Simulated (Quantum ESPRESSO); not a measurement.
# ScF3 (Pm-3m): phonons against volume, part 5 of 8

Aim: how the vibrations of ScF3 shift with volume, and the expansion that follows.

Experimental results on record:
- volume expansion coefficient -24 1e-6/K near room temperature (given in “Descriptors for thermal expansion in solids”, 2017, arXiv:1701.03966)

Quantum ESPRESSO 7.5; DFT LDA, scalar-relativistic, plane waves, GBRV ultrasoft pseudopotentials.

So far. Step 4 (Self-consistent run): On a basis chosen for the relaxed cell the pressure is -0.014 GPa, small enough for phonons. Step 5 (Born charges and dielectric tensor): The Born charges sum to zero within 0.0017 e; the rest is removed before use. Acoustic frequencies in this log differ from zero by the error of the sum rule, which ph.x does not impose.

## Step 6: A displaced supercell

One atom (for the harmonic constants) or a pair of atoms (for the cubic ones) is moved by a few hundredths of an ångström; the forces on all atoms give a column of force constants. The threshold is tight because the forces are small.

System of this step: ScF3. The structure is monoclinic, space group Pm (No. 6). Conventional cell: a = 7.946 Å, b = 7.946 Å, c = 7.946 Å, α = 90.00°, β = 90.00°, γ = 90.00°. Sc has 6 F at 1.99 to 2.00 Å nearest. Nearest to Sc lie 6 F at 1.97 to 1.99 Å. Nearest to Sc lie 6 F at 1.99 Å. Sc has 6 F at 1.99 Å nearest. Farther neighbours and most contacts between anions are not listed.

The input, disp-00002.in:

```
&control
   calculation = 'scf'
   prefix = 'x'
   outdir = './tmp'
   pseudo_dir = './pseudo'
   tprnfor = .true.
   disk_io = 'none'
/
&system
   ibrav = 0
   nat = 32
   ntyp = 2
   ecutwfc = 45.0
   ecutrho = 270.0
   occupations = 'fixed'
   nbnd = 130
/
&electrons
   conv_thr = 1.0d-11
   mixing_beta = 0.7
   electron_maxstep = 100
/
ATOMIC_SPECIES
 Sc     44.9559  Sc.upf
 F      18.9984  F.upf
CELL_PARAMETERS angstrom
     7.945721372    0.000000000    0.000000000
     0.000000000    7.945721372    0.000000000
     0.000000000    0.000000000    7.945721372
ATOMIC_POSITIONS crystal
 Sc     0.000000000   0.000000000   0.000000000
 Sc     0.500000000   0.000000000   0.000000000
 Sc     0.000000000   0.500000000   0.000000000
 Sc     0.500000000   0.500000000   0.000000000
 Sc     0.000000000   0.000000000   0.500000000
 Sc     0.500000000   0.000000000   0.500000000
 Sc     0.000000000   0.500000000   0.500000000
 Sc     0.500000000   0.500000000   0.500000000
 F      0.251779843   0.001779843   0.000000000
 F      0.750000000   0.000000000   0.000000000
 F      0.250000000   0.500000000   0.000000000
 F      0.750000000   0.500000000   0.000000000
 F      0.250000000   0.000000000   0.500000000
 F      0.750000000   0.000000000   0.500000000
 F      0.250000000   0.500000000   0.500000000
 F      0.750000000   0.500000000   0.500000000
 F      0.000000000   0.250000000   0.000000000
 F      0.500000000   0.250000000   0.000000000
 F      0.000000000   0.750000000   0.000000000
 F      0.500000000   0.750000000   0.000000000
 F      0.000000000   0.250000000   0.500000000
 F      0.500000000   0.250000000   0.500000000
 F      0.000000000   0.750000000   0.500000000
 F      0.500000000   0.750000000   0.500000000
 F      0.000000000   0.000000000   0.250000000
 F      0.500000000   0.000000000   0.250000000
 F      0.000000000   0.500000000   0.250000000
 F      0.500000000   0.500000000   0.250000000
 F      0.000000000   0.000000000   0.750000000
 F      0.500000000   0.000000000   0.750000000
 F      0.000000000   0.500000000   0.750000000
 F      0.500000000   0.500000000   0.750000000
K_POINTS automatic
 2 2 2 0 0 0
```

Run with:

```console
$ OMP_NUM_THREADS=1 mpirun -n 4 pw.x -nk 4 -in disp-00002.in > disp-00002.out
```

Log:

```text
[banner, memory and clock lines left out]
Program PWSCF v.7.5

     Message from routine setup:
     using ibrav=0 with symmetry is DISCOURAGED, use correct ibrav instead

     G-vector sticks info

     bravais-lattice index     =            0
     lattice parameter (alat)  =      15.0152  a.u.
     unit-cell volume          =    3385.2956 (a.u.)^3
     number of atoms/cell      =           32
     number of atomic types    =            2
     number of electrons       =       256.00
     number of Kohn-Sham states=          130
     kinetic-energy cutoff     =      45.0000  Ry
     charge density cutoff     =     270.0000  Ry
     scf convergence threshold =      1.0E-11
     mixing beta               =       0.7000
     number of iterations used =            8  plain     mixing
     Exchange-correlation=  SLA  PZ   NOGX NOGC
                           (   1   1   0   0   0   0   0)

     celldm(1)=  15.015237  celldm(2)=   0.000000  celldm(3)=   0.000000
     celldm(4)=   0.000000  celldm(5)=   0.000000  celldm(6)=   0.000000

     crystal axes: (cart. coord. in units of alat)
               a(1) = (   1.000000   0.000000   0.000000 )
               a(2) = (   0.000000   1.000000   0.000000 )
               a(3) = (   0.000000   0.000000   1.000000 )

     reciprocal axes: (cart. coord. in units 2 pi/alat)
               b(1) = (  1.000000  0.000000  0.000000 )
               b(2) = (  0.000000  1.000000  0.000000 )
               b(3) = (  0.000000  0.000000  1.000000 )

     PseudoPot. # 1 for Sc read from file:
     ./pseudo/Sc.upf
     Pseudo is Ultrasoft + core correction, Zval = 11.0
     Using radial grid of  849 points,  6 beta functions with:
                l(1) =   0
                l(2) =   0
                l(3) =   1
                l(4) =   1
                l(5) =   2
                l(6) =   2
     Q(r) pseudized with  6 coefficients,  rinner =    1.200   1.200   1.200
                                                       1.200   1.200

     PseudoPot. # 2 for F  read from file:
     ./pseudo/F.upf
     Pseudo is Ultrasoft, Zval =  7.0
     Using radial grid of  799 points,  4 beta functions with:
                l(1) =   0
                l(2) =   0
                l(3) =   1
                l(4) =   1
     Q(r) pseudized with  8 coefficients,  rinner =    0.950   0.950   0.950

     atomic species   valence    mass     pseudopotential
     Sc               11.00    44.95590     Sc( 1.00)
     F                 7.00    18.99840     F ( 1.00)

      2 Sym. Ops. (no inversion) found

   Cartesian axes

     site n.     atom                  positions (alat units)
         1        Sc     tau(   1) = (   0.0000000   0.0000000   0.0000000  )
         2        Sc     tau(   2) = (   0.5000000   0.0000000   0.0000000  )
         3        Sc     tau(   3) = (   0.0000000   0.5000000   0.0000000  )
         4        Sc     tau(   4) = (   0.5000000   0.5000000   0.0000000  )
         5        Sc     tau(   5) = (   0.0000000   0.0000000   0.5000000  )
         6        Sc     tau(   6) = (   0.5000000   0.0000000   0.5000000  )
         7        Sc     tau(   7) = (   0.0000000   0.5000000   0.5000000  )
         8        Sc     tau(   8) = (   0.5000000   0.5000000   0.5000000  )
         9        F      tau(   9) = (   0.2517798   0.0017798   0.0000000  )
        10        F      tau(  10) = (   0.7500000   0.0000000   0.0000000  )
        11        F      tau(  11) = (   0.2500000   0.5000000   0.0000000  )
        12        F      tau(  12) = (   0.7500000   0.5000000   0.0000000  )
        13        F      tau(  13) = (   0.2500000   0.0000000   0.5000000  )
        14        F      tau(  14) = (   0.7500000   0.0000000   0.5000000  )
        15        F      tau(  15) = (   0.2500000   0.5000000   0.5000000  )
        16        F      tau(  16) = (   0.7500000   0.5000000   0.5000000  )
        17        F      tau(  17) = (   0.0000000   0.2500000   0.0000000  )
        18        F      tau(  18) = (   0.5000000   0.2500000   0.0000000  )
        19        F      tau(  19) = (   0.0000000   0.7500000   0.0000000  )
        20        F      tau(  20) = (   0.5000000   0.7500000   0.0000000  )
        21        F      tau(  21) = (   0.0000000   0.2500000   0.5000000  )
        22        F      tau(  22) = (   0.5000000   0.2500000   0.5000000  )
        23        F      tau(  23) = (   0.0000000   0.7500000   0.5000000  )
        24        F      tau(  24) = (   0.5000000   0.7500000   0.5000000  )
        25        F      tau(  25) = (   0.0000000   0.0000000   0.2500000  )
        26        F      tau(  26) = (   0.5000000   0.0000000   0.2500000  )
        27        F      tau(  27) = (   0.0000000   0.5000000   0.2500000  )
        28        F      tau(  28) = (   0.5000000   0.5000000   0.2500000  )
        29        F      tau(  29) = (   0.0000000   0.0000000   0.7500000  )
        30        F      tau(  30) = (   0.5000000   0.0000000   0.7500000  )
        31        F      tau(  31) = (   0.0000000   0.5000000   0.7500000  )
        32        F      tau(  32) = (   0.5000000   0.5000000   0.7500000  )

     number of k points=     8
                       cart. coord. in units 2pi/alat
        k(    1) = (   0.0000000   0.0000000   0.0000000), wk =   0.2500000
        k(    2) = (   0.0000000   0.0000000  -0.5000000), wk =   0.2500000
        k(    3) = (   0.0000000  -0.5000000  -0.5000000), wk =   0.2500000
        k(    4) = (  -0.5000000  -0.5000000  -0.5000000), wk =   0.2500000
        k(    5) = (  -0.5000000   0.0000000   0.0000000), wk =   0.2500000
        k(    6) = (   0.0000000  -0.5000000   0.0000000), wk =   0.2500000
        k(    7) = (  -0.5000000   0.0000000   0.5000000), wk =   0.2500000
        k(    8) = (  -0.5000000   0.5000000   0.0000000), wk =   0.2500000

     Dense  grid:   253647 G-vectors     FFT dimensions: (  80,  80,  80)

     Smooth grid:   138025 G-vectors     FFT dimensions: (  72,  72,  72)

     Initial potential from superposition of free atoms

     starting charge     255.9836, renormalised to     256.0000
     Starting wfcs are  200 randomized atomic wfcs

     per-process dynamical memory:   312.2 Mb

     Self-consistent Calculation

     iteration #  1     ecut=    45.00 Ry     beta= 0.70
     Davidson diagonalization with overlap
     ethr =  1.00E-02,  avg # of iterations =  1.5

     total energy              =   -1923.07484681 Ry
     estimated scf accuracy    <       4.74904126 Ry

     iteration #  2     ecut=    45.00 Ry     beta= 0.70
     Davidson diagonalization with overlap
     ethr =  1.86E-03,  avg # of iterations =  4.9

[...]
total energy              =   -1925.35531910 Ry
     estimated scf accuracy    <       0.00119657 Ry

     iteration #  6     ecut=    45.00 Ry     beta= 0.70
     Davidson diagonalization with overlap
     ethr =  4.67E-07,  avg # of iterations =  7.4

     total energy              =   -1925.35595520 Ry
     estimated scf accuracy    <       0.00028000 Ry

     iteration #  7     ecut=    45.00 Ry     beta= 0.70
     Davidson diagonalization with overlap
     ethr =  1.09E-07,  avg # of iterations =  4.0

     total energy              =   -1925.35598426 Ry
     estimated scf accuracy    <       0.00002690 Ry

     iteration #  8     ecut=    45.00 Ry     beta= 0.70
     Davidson diagonalization with overlap
     ethr =  1.05E-08,  avg # of iterations =  4.0

     total energy              =   -1925.35599674 Ry
     estimated scf accuracy    <       0.00000442 Ry

     iteration #  9     ecut=    45.00 Ry     beta= 0.70
     Davidson diagonalization with overlap
     ethr =  1.73E-09,  avg # of iterations =  2.0

     total energy              =   -1925.35599630 Ry
     estimated scf accuracy    <       0.00000152 Ry

     iteration # 10     ecut=    45.00 Ry     beta= 0.70
     Davidson diagonalization with overlap
     ethr =  5.95E-10,  avg # of iterations =  4.0

     total energy              =   -1925.35599673 Ry
     estimated scf accuracy    <       0.00000013 Ry

     iteration # 11     ecut=    45.00 Ry     beta= 0.70
     Davidson diagonalization with overlap
     ethr =  4.89E-11,  avg # of iterations =  4.0

     total energy              =   -1925.35599676 Ry
     estimated scf accuracy    <          4.7E-09 Ry

     iteration # 12     ecut=    45.00 Ry     beta= 0.70
     Davidson diagonalization with overlap
     ethr =  1.84E-12,  avg # of iterations =  5.0

     total energy              =   -1925.35599676 Ry
     estimated scf accuracy    <          2.9E-09 Ry

     iteration # 13     ecut=    45.00 Ry     beta= 0.70
     Davidson diagonalization with overlap
     ethr =  1.13E-12,  avg # of iterations =  3.5

     total energy              =   -1925.35599676 Ry
     estimated scf accuracy    <          5.6E-10 Ry

     iteration # 14     ecut=    45.00 Ry     beta= 0.70
     Davidson diagonalization with overlap
     ethr =  2.18E-13,  avg # of iterations =  4.0

     total energy              =   -1925.35599676 Ry
     estimated scf accuracy    <          3.5E-11 Ry

     iteration # 15     ecut=    45.00 Ry     beta= 0.70
     Davidson diagonalization with overlap
     ethr =  1.00E-13,  avg # of iterations =  1.8

     total energy              =   -1925.35599676 Ry
     estimated scf accuracy    <          1.8E-11 Ry

     iteration # 16     ecut=    45.00 Ry     beta= 0.70
     Davidson diagonalization with overlap
     ethr =  1.00E-13,  avg # of iterations =  1.0

     End of self-consistent calculation

          k = 0.0000 0.0000 0.0000 ( 17077 PWs)   bands (ev):

   -45.6070 -45.5809 -45.5782 -45.5725 -45.5704 -45.5646 -45.5619 -45.5353
   -25.0981 -25.0981 -25.0845 -25.0821 -25.0821 -25.0778 -25.0774 -25.0727
   -25.0727 -25.0708 -25.0571 -25.0570 -24.5921 -24.5921 -24.5770 -24.5761
   -24.5761 -24.5717 -24.5715 -24.5669 -24.5669 -24.5663 -24.5501 -24.5501
   -20.1374 -20.0380 -20.0349 -20.0311 -19.9342 -19.9340 -19.9338 -19.8594
   -19.8528 -19.8474 -19.8462 -19.8391 -18.9380 -18.9379 -18.9277 -18.9263
   -18.9263 -18.9221 -18.9217 -18.9179 -18.9179 -18.9163 -18.9062 -18.9061
    -3.5873  -3.5782  -3.5764  -3.5691  -3.5641  -3.5622  -3.5576  -3.5331
    -3.5256  -3.5248  -3.5180  -3.5111  -2.8774  -2.8759  -2.8756  -2.8168
    -2.8168  -2.8155  -2.1540  -2.1540  -2.1538  -1.9225  -1.9223  -1.9190
    -1.9190  -1.9155  -1.9153  -1.7285  -1.7281  -1.7274  -1.6735  -1.6721
    -1.6712  -1.6422  -1.6410  -1.6404  -1.6401  -1.6353  -1.6353  -1.6160
    -1.6159  -1.6109  -1.6107  -1.6102  -1.6099  -1.4183  -1.4165  -1.4161
    -1.4161  -1.4156  -1.4139  -1.1616  -1.1598  -1.1588  -1.0256  -1.0256
    -1.0246  -0.9707  -0.9707  -0.9678  -0.9677  -0.9671  -0.9671  -0.9497
    -0.9473  -0.9472  -0.4181  -0.4116  -0.4116  -0.4063  -0.4063  -0.3999
     5.9485   5.9495

          k = 0.0000 0.0000-0.5000 ( 17240 PWs)   bands (ev):

[...]
5.9716   5.9719

          k = 0.0000-0.5000-0.5000 ( 17292 PWs)   bands (ev):

[...]
6.4448   6.4457

          k =-0.5000-0.5000-0.5000 ( 17352 PWs)   bands (ev):

[...]
6.8121   6.8127

          k =-0.5000 0.0000 0.0000 ( 17240 PWs)   bands (ev):

[...]
5.9607   5.9830

          k = 0.0000-0.5000 0.0000 ( 17240 PWs)   bands (ev):

[...]
5.9714   5.9719

          k =-0.5000 0.0000 0.5000 ( 17292 PWs)   bands (ev):

[...]
6.4304   6.4351

          k =-0.5000 0.5000 0.0000 ( 17292 PWs)   bands (ev):

[...]
-2.7542  -2.7502  -2.7478  -2.7446  -2.7140  -2.7110  -2.7101  -2.7052
    -2.6895  -2.6841  -2.6804  -2.6791  -2.5328  -2.5301  -2.5261  -2.5236
    -2.3950  -2.3918  -2.3890  -2.3852  -2.1035  -2.0994  -2.0991  -2.0953
    -2.0538  -2.0500  -2.0496  -2.0453  -2.0241  -2.0185  -2.0103  -2.0047
    -1.3436  -1.3398  -1.3332  -1.3294  -1.3073  -1.3062  -1.2989  -1.2982
    -1.2674  -1.2667  -1.2585  -1.2579  -1.1983  -1.1921  -1.1838  -1.1779
    -0.8207  -0.8151  -0.8095  -0.8057  -0.7914  -0.7879  -0.7828  -0.7770
    -0.7679  -0.7659  -0.7610  -0.7586  -0.6273  -0.6236  -0.6213  -0.6180
     6.4303   6.4354

     highest occupied, lowest unoccupied level (ev):    -0.3999    5.9485

!    total energy              =   -1925.35599676 Ry
     estimated scf accuracy    <          1.9E-12 Ry

     The total energy is the sum of the following terms:
     one-electron contribution =   -1307.52953525 Ry
     hartree contribution      =     747.88784662 Ry
     xc contribution           =    -325.73317278 Ry
     ewald contribution        =   -1039.98113535 Ry

     convergence has been achieved in  16 iterations

     Forces acting on atoms (cartesian axes, Ry/au):

     atom    1 type  1   force =     0.00254231    0.00045480    0.00000000
     atom    2 type  1   force =     0.00293551    0.00039807    0.00000000
     atom    3 type  1   force =    -0.00000820   -0.00039184    0.00000000
     atom    4 type  1   force =    -0.00000340   -0.00040372    0.00000000
     atom    5 type  1   force =    -0.00000857    0.00005516    0.00000000
     atom    6 type  1   force =    -0.00000309    0.00005560    0.00000000
     atom    7 type  1   force =    -0.00000159   -0.00004862    0.00000000
     atom    8 type  1   force =     0.00000002   -0.00004909    0.00000000
     atom    9 type  2   force =    -0.01000515   -0.00098706    0.00000000
     atom   10 type  2   force =     0.00269765    0.00006250    0.00000000
     atom   11 type  2   force =    -0.00030316    0.00008746    0.00000000
     atom   12 type  2   force =     0.00031373    0.00005577    0.00000000
     atom   13 type  2   force =    -0.00030320   -0.00002055    0.00000000
     atom   14 type  2   force =     0.00031374   -0.00000529    0.00000000
     atom   15 type  2   force =    -0.00013119    0.00001453    0.00000000
     atom   16 type  2   force =     0.00013063    0.00000662    0.00000000
[...]
atom   25 type  2   force =     0.00023046   -0.00008163   -0.00072112
     atom   26 type  2   force =     0.00022656   -0.00008495    0.00073274
     atom   27 type  2   force =     0.00000102    0.00003236   -0.00008210
     atom   28 type  2   force =     0.00000030    0.00003303    0.00008359
     atom   29 type  2   force =     0.00023046   -0.00008163    0.00072112
     atom   30 type  2   force =     0.00022656   -0.00008495   -0.00073274
     atom   31 type  2   force =     0.00000102    0.00003236    0.00008210
     atom   32 type  2   force =     0.00000030    0.00003303   -0.00008359

     Total force =     0.011393     Total SCF correction =     0.000004
     Message from routine punch:
     Nothing written, as per user request (disk_io='none')
```

It took 5.8 min on 4 MPI ranks of Intel Xeon at 2.70GHz, shared host; 23 min of CPU time.

Numbers from this step:

```yaml
gap_on_the_k_mesh: 6.348 eV
```

Force (size) by element, in eV/Å:

| element | atoms | mean | spread (r.m.s.) | least | largest |
| --- | --- | --- | --- | --- | --- |
| Sc | 8 | 0.021 | 0.029 | 0.001 | 0.076 |
| F | 24 | 0.023 | 0.051 | 0.002 | 0.258 |

The atoms with the largest values:

| atom | x, y, z (Å) | force (eV/Å) |
| --- | --- | --- |
| F9 | 2.00, 0.01, 0.00 | -0.257, -0.025, 0.000 |
| Sc2 | 3.97, 0.00, 0.00 | 0.075, 0.010, 0.000 |
| F10 | 5.96, 0.00, 0.00 | 0.069, 0.002, 0.000 |
| Sc1 | 0.00, 0.00, 0.00 | 0.065, 0.012, 0.000 |
| F18 | 3.97, 1.99, 0.00 | 0.013, 0.025, 0.000 |
| F19 | 0.00, 5.96, 0.00 | 0.013, 0.024, 0.000 |
| F26 | 3.97, 0.00, 1.99 | 0.006, -0.002, 0.019 |
| F30 | 3.97, 0.00, 5.96 | 0.006, -0.002, -0.019 |

At this level the gap is 6.35 eV on the k-mesh of the self-consistent run, which can miss the band edges.

## Step 7: A displaced supercell

One atom (for the harmonic constants) or a pair of atoms (for the cubic ones) is moved by a few hundredths of an ångström; the forces on all atoms give a column of force constants. The threshold is tight because the forces are small.

disp-00001.in, as its differences from disp-00002.in of step 6:

```diff
@@ -30,3 +30,3 @@
 ATOMIC_POSITIONS crystal
- Sc     0.000000000   0.000000000   0.000000000
+ Sc     0.002517078   0.000000000   0.000000000
  Sc     0.500000000   0.000000000   0.000000000
@@ -38,3 +38,3 @@
  Sc     0.500000000   0.500000000   0.500000000
- F      0.251779843   0.001779843   0.000000000
+ F      0.250000000   0.000000000   0.000000000
  F      0.750000000   0.000000000   0.000000000
```

Run with:

```console
$ OMP_NUM_THREADS=1 mpirun -n 4 pw.x -nk 4 -in disp-00001.in > disp-00001.out
```

Log:

```text
[banner, memory and clock lines left out]
Program PWSCF v.7.5

     Message from routine setup:
     using ibrav=0 with symmetry is DISCOURAGED, use correct ibrav instead

     G-vector sticks info

     bravais-lattice index     =            0
     lattice parameter (alat)  =      15.0152  a.u.
     unit-cell volume          =    3385.2956 (a.u.)^3
     number of atoms/cell      =           32
     number of atomic types    =            2
     number of electrons       =       256.00
[...]
atom    1 type  1   force =    -0.01532452    0.00000000    0.00000000
     atom    2 type  1   force =     0.00752707    0.00000000    0.00000000
     atom    3 type  1   force =    -0.00058911    0.00000000    0.00000000
[...]
atom   31 type  2   force =     0.00007824    0.00000000   -0.00000269
     atom   32 type  2   force =    -0.00006929    0.00000000    0.00000129

     Total force =     0.018059     Total SCF correction =     0.000003
     Message from routine punch:
     Nothing written, as per user request (disk_io='none')
[key lines of the parts left out:]
!    total energy              =   -1925.35585503 Ry
convergence has been achieved in  16 iterations
```

The job ended after 5.9 min (4 MPI ranks; 24 min of CPU time).

(Continued in part 6 of 8.)

[Logs are printed without paths, hosts, clocks, repeated set-up lines and the standing remarks that a program may print on its own settings, such as how far it seeks lower states.]

[Hosts, paths, dates, database ids (printed as entryN), source tags and the programs' standing remarks are cut or masked in the printed files.]

[A step with changed settings may run another functional than the one named; its input shows which.]

[Pressures of single members of a volume series are the stress at the run's cutoff; with an incomplete basis they can lie off −dE/dV of the same runs, and they are not shown converged.]
